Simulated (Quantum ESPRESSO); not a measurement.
# Grüneisen parameters and expansion of KF (Fm-3m), part 3 of 8

Wanted: mode Grüneisen parameters of KF and a free-energy fit over volumes.

Experimental results on record:
- volume expansion coefficient 104.4 1e-6/K and heat capacity C_P per formula unit 49 J/mol/K near room temperature (given in “High-Throughput Prediction of Finite-Temperature Properties using the Quasi-Harmonic Approximation”, 2016, arXiv:1603.06924)
- volume expansion coefficient 95.1 1e-6/K near room temperature (given in “Descriptors for thermal expansion in solids”, 2017, arXiv:1701.03966)

Quantum ESPRESSO 7.5; DFT PBE+D3(BJ), scalar-relativistic, plane waves, GBRV ultrasoft pseudopotentials.

So far. Step 2 (Probe on a coarse mesh): The start is under -0.23 GPa at this level and looks like an insulator or semiconductor on this mesh. Step 3 (Finding the static equilibrium): After the last step pw.x solved the final cell once more on a basis chosen for it, which moves the energy without moving the atoms.

### 4. Self-consistent run

A tight ground state at this cell gives the energy of this member; its pressure is the stress at this cutoff, which can carry an offset from the finite basis.

The input, scf.in:

```
 &control
    calculation='scf',
    prefix='x',
    outdir='./tmp',
    pseudo_dir='./pseudo',
    tprnfor=.true.,
    tstress=.true.,
 /
 &system
    ibrav=0,
    nat=2,
    ntyp=2,
    ecutwfc=45.0,
    ecutrho=270.0,
    occupations='fixed',
    nbnd=10,
    vdw_corr='grimme-d3',
    dftd3_version=4,
    dftd3_threebody=.false.,
 /
 &electrons
    conv_thr=1.0d-12,
    mixing_beta=0.7,
    electron_maxstep=100,
 /
ATOMIC_SPECIES
 K      39.0983  K.upf
 F      18.9984  F.upf
CELL_PARAMETERS angstrom
     0.000000000    2.666103847    2.666103847
     2.666103847    0.000000000    2.666103847
     2.666103847    2.666103847    0.000000000
ATOMIC_POSITIONS crystal
 K      0.000000000   0.000000000   0.000000000
 F      0.500000000   0.500000000   0.500000000
K_POINTS automatic
 8 8 8 0 0 0
```

On the command line:

```bash
$ OMP_NUM_THREADS=1 mpirun -n 4 pw.x -nk 4 -in scf.in > scf.out
```

Output:

```text
[banner, memory and clock lines left out]
Program PWSCF v.7.5

     Message from routine setup:
     using ibrav=0 with symmetry is DISCOURAGED, use correct ibrav instead

     G-vector sticks info

     bravais-lattice index     =            0
     lattice parameter (alat)  =       7.1251  a.u.
     unit-cell volume          =     255.7748 (a.u.)^3
     number of atoms/cell      =            2
     number of atomic types    =            2
     number of electrons       =        16.00
     number of Kohn-Sham states=           10
     kinetic-energy cutoff     =      45.0000  Ry
     charge density cutoff     =     270.0000  Ry
     scf convergence threshold =      1.0E-12
     mixing beta               =       0.7000
     number of iterations used =            8  plain     mixing
     Exchange-correlation=  SLA  PW   PBX  PBC
                           (   1   4   3   4   0   0   0)

     celldm(1)=   7.125099  celldm(2)=   0.000000  celldm(3)=   0.000000
     celldm(4)=   0.000000  celldm(5)=   0.000000  celldm(6)=   0.000000

     crystal axes: (cart. coord. in units of alat)
               a(1) = (   0.000000   0.707107   0.707107 )
               a(2) = (   0.707107   0.000000   0.707107 )
               a(3) = (   0.707107   0.707107   0.000000 )

     reciprocal axes: (cart. coord. in units 2 pi/alat)
               b(1) = ( -0.707107  0.707107  0.707107 )
               b(2) = (  0.707107 -0.707107  0.707107 )
               b(3) = (  0.707107  0.707107 -0.707107 )

     PseudoPot. # 1 for K  read from file:
     ./pseudo/K.upf
     Pseudo is Ultrasoft + core correction, Zval =  9.0
     Using radial grid of  841 points,  6 beta functions with:
                l(1) =   0
                l(2) =   0
                l(3) =   1
                l(4) =   1
                l(5) =   2
                l(6) =   2
     Q(r) pseudized with  6 coefficients,  rinner =    1.500   1.500   1.500
                                                       1.500   1.500

     PseudoPot. # 2 for F  read from file:
     ./pseudo/F.upf
     Pseudo is Ultrasoft, Zval =  7.0
     Using radial grid of  799 points,  4 beta functions with:
                l(1) =   0
                l(2) =   0
                l(3) =   1
                l(4) =   1
     Q(r) pseudized with  8 coefficients,  rinner =    0.950   0.950   0.950

     atomic species   valence    mass     pseudopotential
     K                 9.00    39.09830     K ( 1.00)
     F                 7.00    18.99840     F ( 1.00)

     48 Sym. Ops., with inversion, found

   Cartesian axes

     site n.     atom                  positions (alat units)
         1        K      tau(   1) = (   0.0000000   0.0000000   0.0000000  )
         2        F      tau(   2) = (   0.7071068   0.7071068   0.7071068  )

     DFT-D3 Dispersion Correction (no 3-body):
       Reference C6 values for interpolation:

         atom   Coordination number   C6
         F          0.000            19.38
         F          0.998            14.27
         K          0.000          9967.00
         K          0.977           676.04

       Values used:

         atom   Coordination number  R0_AB[au]  C6      C8
         K         18.720            4.007    676.04 129074.98
         F          5.848            2.173     14.27    244.15

         Molecular C6 ( Ry / a.u.^6 ) =       839.10

     number of k points=    29
                       cart. coord. in units 2pi/alat
        k(    1) = (   0.0000000   0.0000000   0.0000000), wk =   0.0039062
        k(    2) = (   0.0883883   0.0883883  -0.0883883), wk =   0.0312500
        k(    3) = (   0.1767767   0.1767767  -0.1767767), wk =   0.0312500
        k(    4) = (   0.2651650   0.2651650  -0.2651650), wk =   0.0312500
        k(    5) = (  -0.3535534  -0.3535534   0.3535534), wk =   0.0156250
        k(    6) = (   0.1767767   0.0000000   0.0000000), wk =   0.0234375
        k(    7) = (   0.2651650   0.0883883  -0.0883883), wk =   0.0937500
        k(    8) = (   0.3535534   0.1767767  -0.1767767), wk =   0.0937500
        k(    9) = (  -0.2651650  -0.4419417   0.4419417), wk =   0.0937500
        k(   10) = (  -0.1767767  -0.3535534   0.3535534), wk =   0.0937500
        k(   11) = (  -0.0883883  -0.2651650   0.2651650), wk =   0.0937500
        k(   12) = (   0.0000000  -0.1767767   0.1767767), wk =   0.0468750
        k(   13) = (   0.3535534   0.0000000   0.0000000), wk =   0.0234375
        k(   14) = (   0.4419417   0.0883883  -0.0883883), wk =   0.0937500
        k(   15) = (  -0.1767767  -0.5303301   0.5303301), wk =   0.0937500
        k(   16) = (  -0.0883883  -0.4419417   0.4419417), wk =   0.0937500
[...]
k(   22) = (   0.3535534   0.1767767   0.0000000), wk =   0.0937500
        k(   23) = (  -0.2651650  -0.4419417   0.6187184), wk =   0.1875000
        k(   24) = (  -0.1767767  -0.3535534   0.5303301), wk =   0.0937500
        k(   25) = (  -0.1767767  -0.5303301   0.7071068), wk =   0.0937500
        k(   26) = (  -0.0883883  -0.4419417   0.6187184), wk =   0.1875000
        k(   27) = (   0.0000000  -0.3535534   0.5303301), wk =   0.0937500
        k(   28) = (  -0.7071068   0.1767767  -0.0000000), wk =   0.0468750
        k(   29) = (  -0.7071068   0.3535534   0.0000000), wk =   0.0234375

     Dense  grid:    19195 G-vectors     FFT dimensions: (  40,  40,  40)

     Smooth grid:    10417 G-vectors     FFT dimensions: (  32,  32,  32)

     Initial potential from superposition of free atoms

     starting charge      15.4966, renormalised to      16.0000
     Starting wfcs are   12 randomized atomic wfcs

     per-process dynamical memory:    27.2 Mb

     Self-consistent Calculation

     iteration #  1     ecut=    45.00 Ry     beta= 0.70
     Davidson diagonalization with overlap
     ethr =  1.00E-02,  avg # of iterations =  6.3

     total energy              =    -105.76569182 Ry
     estimated scf accuracy    <       0.16279376 Ry

     iteration #  2     ecut=    45.00 Ry     beta= 0.70
     Davidson diagonalization with overlap
     ethr =  1.02E-03,  avg # of iterations =  3.8

     total energy              =    -105.82471882 Ry
     estimated scf accuracy    <       0.26079116 Ry

     iteration #  3     ecut=    45.00 Ry     beta= 0.70
     Davidson diagonalization with overlap
     ethr =  1.02E-03,  avg # of iterations =  2.4

     total energy              =    -105.86705529 Ry
     estimated scf accuracy    <       0.00386677 Ry

     iteration #  4     ecut=    45.00 Ry     beta= 0.70
     Davidson diagonalization with overlap
     ethr =  2.42E-05,  avg # of iterations =  8.6

     total energy              =    -105.87104622 Ry
     estimated scf accuracy    <       0.00150712 Ry

     iteration #  5     ecut=    45.00 Ry     beta= 0.70
     Davidson diagonalization with overlap
     ethr =  9.42E-06,  avg # of iterations =  3.0

     total energy              =    -105.87146643 Ry
     estimated scf accuracy    <       0.00002427 Ry

     iteration #  6     ecut=    45.00 Ry     beta= 0.70
     Davidson diagonalization with overlap
     ethr =  1.52E-07,  avg # of iterations =  5.9

     total energy              =    -105.87148215 Ry
     estimated scf accuracy    <       0.00002218 Ry

     iteration #  7     ecut=    45.00 Ry     beta= 0.70
     Davidson diagonalization with overlap
     ethr =  1.39E-07,  avg # of iterations =  2.0

     total energy              =    -105.87148597 Ry
     estimated scf accuracy    <       0.00000036 Ry

     iteration #  8     ecut=    45.00 Ry     beta= 0.70
     Davidson diagonalization with overlap
     ethr =  2.26E-09,  avg # of iterations =  4.8

     total energy              =    -105.87148652 Ry
     estimated scf accuracy    <       0.00000018 Ry

     iteration #  9     ecut=    45.00 Ry     beta= 0.70
     Davidson diagonalization with overlap
     ethr =  1.15E-09,  avg # of iterations =  1.8

     total energy              =    -105.87148651 Ry
     estimated scf accuracy    <       0.00000004 Ry

     iteration # 10     ecut=    45.00 Ry     beta= 0.70
     Davidson diagonalization with overlap
     ethr =  2.47E-10,  avg # of iterations =  3.9

     total energy              =    -105.87148652 Ry
     estimated scf accuracy    <       0.00000002 Ry

     iteration # 11     ecut=    45.00 Ry     beta= 0.70
     Davidson diagonalization with overlap
     ethr =  1.03E-10,  avg # of iterations =  2.2

     total energy              =    -105.87148653 Ry
     estimated scf accuracy    <          8.3E-10 Ry

     iteration # 12     ecut=    45.00 Ry     beta= 0.70
     Davidson diagonalization with overlap
     ethr =  5.19E-12,  avg # of iterations =  3.9

     total energy              =    -105.87148653 Ry
     estimated scf accuracy    <          2.9E-11 Ry

     iteration # 13     ecut=    45.00 Ry     beta= 0.70
     Davidson diagonalization with overlap
     ethr =  1.82E-13,  avg # of iterations =  4.3

     total energy              =    -105.87148653 Ry
     estimated scf accuracy    <          6.5E-12 Ry

     iteration # 14     ecut=    45.00 Ry     beta= 0.70
     Davidson diagonalization with overlap
     ethr =  1.00E-13,  avg # of iterations =  1.9

     End of self-consistent calculation

          k = 0.0000 0.0000 0.0000 (  1291 PWs)   bands (ev):

   -24.5585 -17.1009  -7.8005  -7.8005  -7.8005   1.5556   1.5556   1.5556
     7.7654  12.2632

          k = 0.0884 0.0884-0.0884 (  1309 PWs)   bands (ev):

   -24.5444 -17.1139  -7.8421  -7.8062  -7.8062   1.4148   1.5021   1.5021
     8.2003  12.0159

          k = 0.1768 0.1768-0.1768 (  1323 PWs)   bands (ev):

   -24.5101 -17.1459  -7.9412  -7.8195  -7.8195   1.1160   1.3756   1.3756
     9.2834  11.6768

          k = 0.2652 0.2652-0.2652 (  1302 PWs)   bands (ev):

   -24.4754 -17.1783  -8.0383  -7.8324  -7.8324   0.8574   1.2530   1.2530
    10.3591  11.7926

          k =-0.3536-0.3536 0.3536 (  1308 PWs)   bands (ev):

   -24.4609 -17.1919  -8.0783  -7.8377  -7.8377   0.7586   1.2032   1.2032
    10.6655  12.2075

          k = 0.1768 0.0000 0.0000 (  1307 PWs)   bands (ev):

   -24.5400 -17.1162  -7.8321  -7.8321  -7.8198   1.3101   1.5372   1.5372
     8.3173  11.7154

          k = 0.2652 0.0884-0.0884 (  1322 PWs)   bands (ev):

   -24.5130 -17.1366  -7.9180  -7.8599  -7.8361   1.1174   1.4456   1.4747
     9.1399  11.3353

          k = 0.3536 0.1768-0.1768 (  1306 PWs)   bands (ev):

   -24.4789 -17.1636  -8.0268  -7.8732  -7.8668   0.9599   1.2940   1.3542
    10.2538  11.3256

          k =-0.2652-0.4419 0.4419 (  1305 PWs)   bands (ev):

   -24.4578 -17.1813  -8.0906  -7.8988  -7.8644   0.8636   1.2307   1.2476
    10.7620  11.8877

          k =-0.1768-0.3536 0.3536 (  1306 PWs)   bands (ev):

   -24.4624 -17.1789  -8.0728  -7.9134  -7.8388   0.8622   1.2143   1.2979
    10.6892  11.7954

          k =-0.0884-0.2652 0.2652 (  1307 PWs)   bands (ev):

   -24.4899 -17.1580  -7.9836  -7.9022  -7.8110   0.9886   1.2726   1.4264
     9.9069  11.4695

          k = 0.0000-0.1768 0.1768 (  1311 PWs)   bands (ev):

   -24.5238 -17.1312  -7.8790  -7.8668  -7.7974   1.2129   1.3912   1.5150
     8.8264  11.6699

          k = 0.3536 0.0000 0.0000 (  1299 PWs)   bands (ev):

   -24.4967 -17.1358  -7.9605  -7.9080  -7.9080   1.0652   1.5085   1.5085
     9.5769  10.7513

          k = 0.4419 0.0884-0.0884 (  1303 PWs)   bands (ev):

   -24.4708 -17.1438  -8.0875  -7.9485  -7.9361   1.0788   1.4258   1.4571
    10.4457  10.5741

          k =-0.1768-0.5303 0.5303 (  1301 PWs)   bands (ev):

   -24.4504 -17.1558  -8.1677  -7.9917  -7.9280   1.1063   1.3041   1.3537
    10.6819  11.5326

          k =-0.0884-0.4419 0.4419 (  1297 PWs)   bands (ev):

   -24.4475 -17.1650  -8.1513  -8.0164  -7.8884   1.0029   1.2590   1.3533
[...]
k = 0.0000-0.3536 0.3536 (  1312 PWs)   bands (ev):

[...]
k = 0.5303-0.0000 0.0000 (  1299 PWs)   bands (ev):

[...]
k =-0.0884-0.6187 0.6187 (  1301 PWs)   bands (ev):

[...]
k = 0.0000-0.5303 0.5303 (  1296 PWs)   bands (ev):

[...]
k =-0.7071 0.0000 0.0000 (  1298 PWs)   bands (ev):

[...]
k = 0.3536 0.1768 0.0000 (  1307 PWs)   bands (ev):

   -24.4866 -17.1498  -7.9816  -7.9504  -7.8512   1.0217   1.3396   1.4784
     9.9737  11.0357

          k =-0.2652-0.4419 0.6187 (  1301 PWs)   bands (ev):

   -24.4600 -17.1631  -8.0811  -8.0040  -7.8665   0.9902   1.2537   1.3964
    10.8157  11.2454

          k =-0.1768-0.3536 0.5303 (  1286 PWs)   bands (ev):

   -24.4489 -17.1685  -8.1258  -8.0206  -7.8742   0.9838   1.2744   1.2992
    10.9934  11.6858

          k =-0.1768-0.5303 0.7071 (  1314 PWs)   bands (ev):

   -24.4519 -17.1431  -8.1921  -8.0340  -7.9266   1.1688   1.3439   1.4630
    10.4368  11.2982

          k =-0.0884-0.4419 0.6187 (  1298 PWs)   bands (ev):

   -24.4408 -17.1482  -8.2215  -8.0950  -7.9054   1.1565   1.3396   1.3903
    10.7921  11.8063

          k = 0.0000-0.3536 0.5303 (  1296 PWs)   bands (ev):

   -24.4441 -17.1565  -8.1528  -8.1053  -7.8817   1.0645   1.2885   1.3996
    11.1978  11.4043

          k =-0.7071 0.1768-0.0000 (  1298 PWs)   bands (ev):

   -24.4383 -17.1325  -8.3179  -8.0684  -7.9528   1.3219   1.3572   1.4622
    10.2152  12.3138

          k =-0.7071 0.3536 0.0000 (  1316 PWs)   bands (ev):

   -24.4368 -17.1449  -8.1944  -8.1944  -7.8890   1.1472   1.3948   1.3948
    11.3215  11.3216

     highest occupied, lowest unoccupied level (ev):     1.5556    7.7654

!    total energy              =    -105.87148653 Ry
     estimated scf accuracy    <          1.8E-13 Ry

     The total energy is the sum of the following terms:
     one-electron contribution =     -43.61451834 Ry
     hartree contribution      =      29.11024591 Ry
     xc contribution           =     -18.56607424 Ry
     ewald contribution        =     -72.77773080 Ry
     DFT-D3 Dispersion         =      -0.02340905 Ry

     convergence has been achieved in  14 iterations

     Forces acting on atoms (cartesian axes, Ry/au):

     atom    1 type  1   force =    -0.00000000    0.00000000    0.00000000
     atom    2 type  2   force =     0.00000000   -0.00000000   -0.00000000

     Total force =     0.000000     Total SCF correction =     0.000000

     Computing stress (Cartesian axis) and pressure

          total   stress  (Ry/bohr**3)                   (kbar)     P=       -0.19
  -0.00000126  -0.00000000  -0.00000000           -0.19       -0.00       -0.00
  -0.00000000  -0.00000126  -0.00000000           -0.00       -0.19       -0.00
  -0.00000000  -0.00000000  -0.00000126           -0.00       -0.00       -0.19

     XML data file, charge density, pseudopotentials, collected wavefunctions
```

Wall time 3.9 s (4 MPI ranks of Intel Xeon Platinum 8375C at 2.90GHz (Ice Lake), shared host); 15 s of CPU time.

On a basis chosen for the relaxed cell the pressure is -0.019 GPa, small enough for phonons.

### 5. Ph1.000 field d3hess

The input, d3hess.in:

```
 &input
    prefix='x',
    outdir='./tmp',
    step=0.001,
 /
```

On the command line:

```bash
$ d3hess.x -in d3hess.in > d3hess.out
```

Output:

```text
[banner, memory and clock lines left out]
Program d3hess v.7.5

     ./tmp/x.save/

     IMPORTANT: XC functional enforced from input :
     Exchange-correlation= PBE
                           (   1   4   3   4   0   0   0)
     Any further DFT definition will be discarded
     Please, verify this is what you really want

     G-vector sticks info

     Differentiation step:           0.001000000000
     DFT-D3 version:    4
     DFT-D3 threebody: F
     Using a general (and memory consuming) algorithm for any q

 |G(force)| =   2.6827880779163832E-003  supercell gradient
 |G(force)| =   8.8937477207911921E-009  supercell gradient for atoms in the unit cell
 |G(force)| =   8.8937477207911921E-009  unit cell gradient

     Number of images for CN:    7   7   7

     Number of images for VdW:   17  17  17

     DFT-D3 dispersion forces in the unit cell:
     atom    1 type  1   force =    -0.00000000   -0.00000000   -0.00000000
     atom    2 type  2   force =     0.00000000    0.00000000    0.00000000

     Number of cells replicated along each semiaxis:   17  17  17

     Number of cells used for Hessian allocations:   17  17  17
     Number of cells in the supercell (Hessian):     42875
     Number of atoms in the supercell (Hessian):     85750
     Hessian allocation dimensions:   1543500

     Three body terms in DFT-D3 disabled for Hessian calculation
     Displacement step:    1   1  -1

 |G(force)| =   5.2686546929822803E-003  supercell gradient
 |G(force)| =   7.3317830237800715E-008  supercell gradient for atoms in the unit cell
 |G(force)| =   7.3317830237800715E-008  unit cell gradient
     Displacement step:    1   1   1

 |G(force)| =   5.2686066157083995E-003  supercell gradient
 |G(force)| =   6.1463577193668195E-008  supercell gradient for atoms in the unit cell
 |G(force)| =   6.1463577193668195E-008  unit cell gradient
 |H(unit cell)| =   1.2885240122660071E-007
     Displacement step:    1   2  -1

 |G(force)| =   5.2686546929823115E-003  supercell gradient
 |G(force)| =   7.3317830239617270E-008  supercell gradient for atoms in the unit cell
 |G(force)| =   7.3317830239617270E-008  unit cell gradient
     Displacement step:    1   2   1

 |G(force)| =   5.2686066157083605E-003  supercell gradient
 |G(force)| =   6.1463577192938648E-008  supercell gradient for atoms in the unit cell
 |G(force)| =   6.1463577192938648E-008  unit cell gradient
 |H(unit cell)| =   1.2885240122471352E-007
     Displacement step:    1   3  -1

 |G(force)| =   5.2686546929822916E-003  supercell gradient
 |G(force)| =   7.3317830239146174E-008  supercell gradient for atoms in the unit cell
 |G(force)| =   7.3317830239146174E-008  unit cell gradient
     Displacement step:    1   3   1

 |G(force)| =   5.2686066157083718E-003  supercell gradient
 |G(force)| =   6.1463577193265497E-008  supercell gradient for atoms in the unit cell
 |G(force)| =   6.1463577193265497E-008  unit cell gradient
 |H(unit cell)| =   1.2885240122489153E-007
     Displacement step:    2   1  -1

 |G(force)| =   2.6828759648363041E-003  supercell gradient
 |G(force)| =   6.2450153372630313E-008  supercell gradient for atoms in the unit cell
 |G(force)| =   6.2450153372630313E-008  unit cell gradient
     Displacement step:    2   1   1

 |G(force)| =   2.6828722701999173E-003  supercell gradient
 |G(force)| =   7.4304406419483278E-008  supercell gradient for atoms in the unit cell
 |G(force)| =   7.4304406419483278E-008  unit cell gradient
 |H(unit cell)| =   1.3082555358451330E-007
     Displacement step:    2   2  -1

 |G(force)| =   2.6828759648362382E-003  supercell gradient
 |G(force)| =   6.2450153372989283E-008  supercell gradient for atoms in the unit cell
 |G(force)| =   6.2450153372989283E-008  unit cell gradient
     Displacement step:    2   2   1

 |G(force)| =   2.6828722701999139E-003  supercell gradient
 |G(force)| =   7.4304406418865858E-008  supercell gradient for atoms in the unit cell
 |G(force)| =   7.4304406418865858E-008  unit cell gradient
 |H(unit cell)| =   1.3082555358442367E-007
     Displacement step:    2   3  -1

 |G(force)| =   2.6828759648362252E-003  supercell gradient
 |G(force)| =   6.2450153372918913E-008  supercell gradient for atoms in the unit cell
 |G(force)| =   6.2450153372918913E-008  unit cell gradient
     Displacement step:    2   3   1

 |G(force)| =   2.6828722701998779E-003  supercell gradient
 |G(force)| =   7.4304406418838673E-008  supercell gradient for atoms in the unit cell
 |G(force)| =   7.4304406418838673E-008  unit cell gradient
 |H(unit cell)| =   1.3082555358384600E-007

     Writing Hessian on file: ./tmp/x.hess

Note: The following floating-point exceptions are signalling: IEEE_UNDERFLOW_FLAG
```

Wall time 2 s (1 thread).

(Continued in part 4 of 8.)

[Logs are printed without paths, hosts, clocks, repeated set-up lines and the standing remarks that a program may print on its own settings, such as how far it seeks lower states.]

[Hosts, paths, dates, database ids (printed as entryN), source tags and the programs' standing remarks are cut or masked in the printed files.]

[A step with changed settings may run another functional than the one named; its input shows which.]

[Of the runs on displaced cells, only some may be shown.]
